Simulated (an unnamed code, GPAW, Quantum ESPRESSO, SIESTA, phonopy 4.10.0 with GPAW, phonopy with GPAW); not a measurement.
# H (Fm-3m): bases and programs for finite displacements, part 3 of 3

Aim: the phonons of H (Fm-3m) from the forces of several programs and bases.

unnamed code; DFT LDA, scalar-relativistic, plane waves, PAW (first level; the others are named where they enter).

So far. Step 9 (The level's own cell, SIESTA LDA SZ): The run ended with an error: “Errorcode: 1”. Step 10 (Displaced cells, GPAW LDA szp(dzp)): The largest force component is 0.0058 eV/Å.

## Step 11: From forces to phonons, GPAW LDA szp(dzp) (continued)

Level of this step: DFT LDA, scalar-relativistic, numerical atomic orbitals (szp(dzp)), GPAW PAW setups, collinear spin (phonopy 4.10.0 with GPAW).

Phonopy, no LO-TO term. The phonon branches at the labelled points (cm⁻¹):

| point | branch 1 | branch 2 | branch 3 |
| --- | --- | --- | --- |
| Γ | 0 | 0 | 0 |
| halfway | 120 | 120 | 157 |
| X | 171 | 171 | 226 |
| halfway | 168 | 178 | 222 |
| U | 160 | 191 | 211 |
| jump to K | 160 | 191 | 211 |
| halfway | 98 | 130 | 169 |
| Γ | 0 | 0 | 0 |
| halfway | 86 | 86 | 156 |
| L | 123 | 123 | 220 |
| halfway | 144 | 166 | 213 |
| W | 169 | 200 | 200 |
| halfway | 170 | 180 | 219 |
| X | 171 | 171 | 226 |

The phonon branches as a text plot (rows in cm⁻¹):

```
    221 |          ******                        ****         ***
    212 |         *      *                      *    ***    **
    203 |                 ****                 *        ****
    193 |        *       **** *               *         ** **
    184 |               *      *                       *     *
    174 |       *   ****     *               *              *****
    165 |          *   ***    * *                     * ****
    155 |      *  *       **                *        * *
    146 |        *          *  * *                    *
    137 |     * *            *             *        **
    127 |                     * * *              ****
    118 |      *                               **
    108 |    *                 * *        *   *
     99 |     *                 *  *         *
     89 |                         *         *
     80 |   **                   *       *
     71 |                         ***      *
     61 |   *                           * *
     52 |  *                       *
     42 |  *                        *    *
     33 | *                         *** *
     24 | *                          **
     14 |                            **
      5 |*                             *
         Γ           X  U|K            Γ         L        W     X
```

Harmonic thermodynamic functions per atom, summed by phonopy over a mesh off the zone centre; melting is ignored. Thermodynamic functions:

| T (K) | F_vib (meV/atom) | S (J/mol-atom/K) | C_V (J/mol-atom/K) |
| --- | --- | --- | --- |
| 0 | 29.56 | 0 | 0 |
| 50 | 29.26 | 2.348 | 6.367 |
| 100 | 26.06 | 10.26 | 16.36 |
| 200 | 7.85 | 23.97 | 22.28 |
| 300 | -22.11 | 33.32 | 23.71 |
| 400 | -60.38 | 40.23 | 24.24 |
| 500 | -105 | 45.66 | 24.49 |
| 600 | -154.7 | 50.14 | 24.62 |
| 700 | -208.7 | 53.95 | 24.71 |
| 800 | -266.4 | 57.25 | 24.76 |
| 900 | -327.2 | 60.17 | 24.8 |
| 1000 | -391 | 62.78 | 24.83 |

The top of the spectrum, reached at another wavevector, goes from 238 cm⁻¹ in the first level to 226 cm⁻¹ in the same cell.

## Step 12: Side by side: unnamed-code LDA and GPAW LDA szp(dzp)

Modes are matched by rank at each shared wavevector, so modes of unlike symmetry can be paired where their order differs.

Worked out from the results:

```yaml
root_mean_square_difference: 9.53 cm⁻¹
largest_difference: 17.11 cm⁻¹
root_mean_square_difference_on_the_path: 8.5 cm⁻¹
largest_difference_on_the_path: 17.6 cm⁻¹
```

Mode numbers are those of the first run; the acoustic modes at Γ are left out. Frequencies side by side, by row:

| q (reciprocal lattice) | mode | unnamed-code LDA (cm⁻¹) | GPAW LDA szp(dzp) (cm⁻¹) |
| --- | --- | --- | --- |
| 0 0 0.3333 | 1 | 109.2 | 106 |
| 0 0 0.3333 | 2 | 109.2 | 106 |
| 0 0 0.3333 | 3 | 207.8 | 190.7 |
| 0 0.3333 0.3333 | 1 | 159.2 | 147.5 |
| 0 0.3333 0.3333 | 2 | 159.2 | 147.5 |
| 0 0.3333 0.3333 | 3 | 203.3 | 194 |
| 0 0.3333 -0.3333 | 1 | 153.2 | 150.8 |
| 0 0.3333 -0.3333 | 2 | 206 | 197.9 |
| 0 0.3333 -0.3333 | 3 | 207.5 | 198.8 |

Lines: unnamed-code LDA. The phonon branches at the labelled points (cm⁻¹):

| point | branch 1 | branch 2 | branch 3 |
| --- | --- | --- | --- |
| Γ | 0 | 0 | 0 |
| halfway | 132 | 132 | 166 |
| X | 181 | 181 | 235 |
| halfway | 177 | 187 | 230 |
| U | 165 | 200 | 218 |
| K | 165 | 200 | 218 |
| halfway | 100 | 141 | 182 |
| Γ | 0 | 0 | 0 |
| halfway | 91 | 91 | 171 |
| L | 123 | 123 | 238 |
| halfway | 146 | 170 | 226 |
| W | 175 | 207 | 207 |
| halfway | 178 | 188 | 226 |
| X | 181 | 181 | 235 |

The same for GPAW LDA szp(dzp):

| point | branch 1 | branch 2 | branch 3 |
| --- | --- | --- | --- |
| Γ | 0 | 0 | 0 |
| X | 171 | 171 | 226 |
| U | 160 | 191 | 211 |
| K | 160 | 191 | 211 |
| Γ | 0 | 0 | 0 |
| L | 123 | 123 | 220 |
| W | 169 | 200 | 200 |
| X | 171 | 171 | 226 |

The first set of phonon branches as a text plot (rows in cm⁻¹):

```
    233 |           ****                        ******        ***
    223 |          *    **                     *      **     *
    213 |         *       ****                          ** **
    203 |        *        *** *               *          ***
    193 |               **     *             *         **   **
    183 |       *   ****     *  *                             ***
    173 |         **   **     *             *         *  *****
    164 |      * *       *       *                   * **
    154 |                 **   *
    144 |     * *           *   *          *         **
    134 |      *             *    *                **
    124 |                     *  *        *     ****
    114 |    **                *              **
    104 |                       * **         *
     94 |   **                           *  *
     84 |                        *
     74 |   *                     ***      *
     64 |  *                            * *
     55 |                          **    *
     45 |  *
     35 | *                         *** *
     25 | *                          **
     15 |                            **
      5 |*                             *
         Γ           X   K             Γ         L        W     X
```

Differences on the mesh leave out the acoustic modes at Γ and count each listed wavevector once.

The largest difference on the solved modes is 17.1 cm⁻¹, 7.2 % of the first level's highest frequency, between 208 and 191 cm⁻¹ as paired by rank.

## Step 13: The ladder

Results are set side by side.

No LO-TO term in any row. Ladder, by row:

| level | volume (Å³/atom) | highest (cm⁻¹) | mean of the real modes (cm⁻¹) | deepest imaginary point, path included (cm⁻¹; 0: none) | zero-point energy (eV/cell) | CPU time (s) | supercell |
| --- | --- | --- | --- | --- | --- | --- | --- |
| unnamed-code LDA | 25.11 | 237.9 | 166.8 | 0 | 0.03101 | 11.1 | 3x3x3 |
| GPAW LDA szp(dzp) | 25.11 | 226.1 | 159 | 0 | 0.02956 | – | 3x3x3 |

The highest mode spans 226.1 to 237.9 cm⁻¹ over the rows.

## Step 14: Outcome

```
space group after relaxation                                                     : Fm-3m
volume per atom                                                                  : 25.1 Å³
gap on the k-mesh                                                                : 1.13 eV
lowest mode on the q mesh (acoustic ones at the zone centre apart) (first level) : 109.2 cm⁻¹
zero-point energy per atom (first level)                                         : 31.0 meV
heat capacity at 300 K (first level)                                             : 23.6 J/(mol atoms K)
highest frequency, unnamed-code LDA                                                    : 237.9 cm⁻¹
highest frequency, GPAW LDA szp(dzp)                                             : 226.1 cm⁻¹
```

In words: In the first level's cell, GPAW LDA szp(dzp) misses unnamed-code LDA by 4.0 % of its highest frequency (root mean square). With unnamed-code LDA, H is stable on the wavevectors solved, and its spectrum reaches 238 cm⁻¹. Where modes are paired by rank, a crossing of modes can hide larger changes than these shares show. The relaxed volume lies over 12 % from the listed cell, so the listed entry may be faulty or another phase. No phonons were obtained from Quantum ESPRESSO LDA and SIESTA LDA SZ. These are harmonic frequencies at zero temperature: anharmonic shifts and linewidths and thermal expansion are left out. Ferromagnetic order was imposed by the small cell and the starting moments; the true order may differ, and with it the frequencies. The structure comes from a database and need not be the phase that is stable at ambient conditions.

Wall times in the study that this comes from, which may hold more runs than are used here (LDA, spin-polarised, H), on shared hosts:

| program | run | atoms | k-mesh | cutoff | basis | q-mesh | supercell | hardware | runs | wall time |
| --- | --- | --- | --- | --- | --- | --- | --- | --- | --- | --- |
| unnamed code | SCF | 1 | 6×6×6 | 420 eV | – | – | – | 4 threads of Intel Xeon Platinum 8259CL at 2.50GHz (Skylake/Cascade Lake) | 1 | 0.62 s |
| unnamed code | cell relaxation | 1 | 8×8×8 | 420 eV | – | – | – | 4 threads of Intel Xeon Platinum 8259CL at 2.50GHz (Skylake/Cascade Lake) | 3 | 0.91 to 4.6 s each |
| unnamed code | DFPT phonons | 1 | 9×9×9 | 420 eV | – | 3×3×3 | – | 4 threads of Intel Xeon Platinum 8259CL at 2.50GHz (Skylake/Cascade Lake) | 1 | 3.6 s |

[Host names and launcher messages were left out of these logs when they were recorded.]

[Logs are printed without paths, hosts, clocks, repeated set-up lines and the standing remarks that a program may print on its own settings, such as how far it seeks lower states.]

[Hosts, paths, dates, database ids (printed as entryN), source tags and the programs' standing remarks are cut or masked in the printed files.]

[This study's Quantum ESPRESSO runs used version 7.5.]
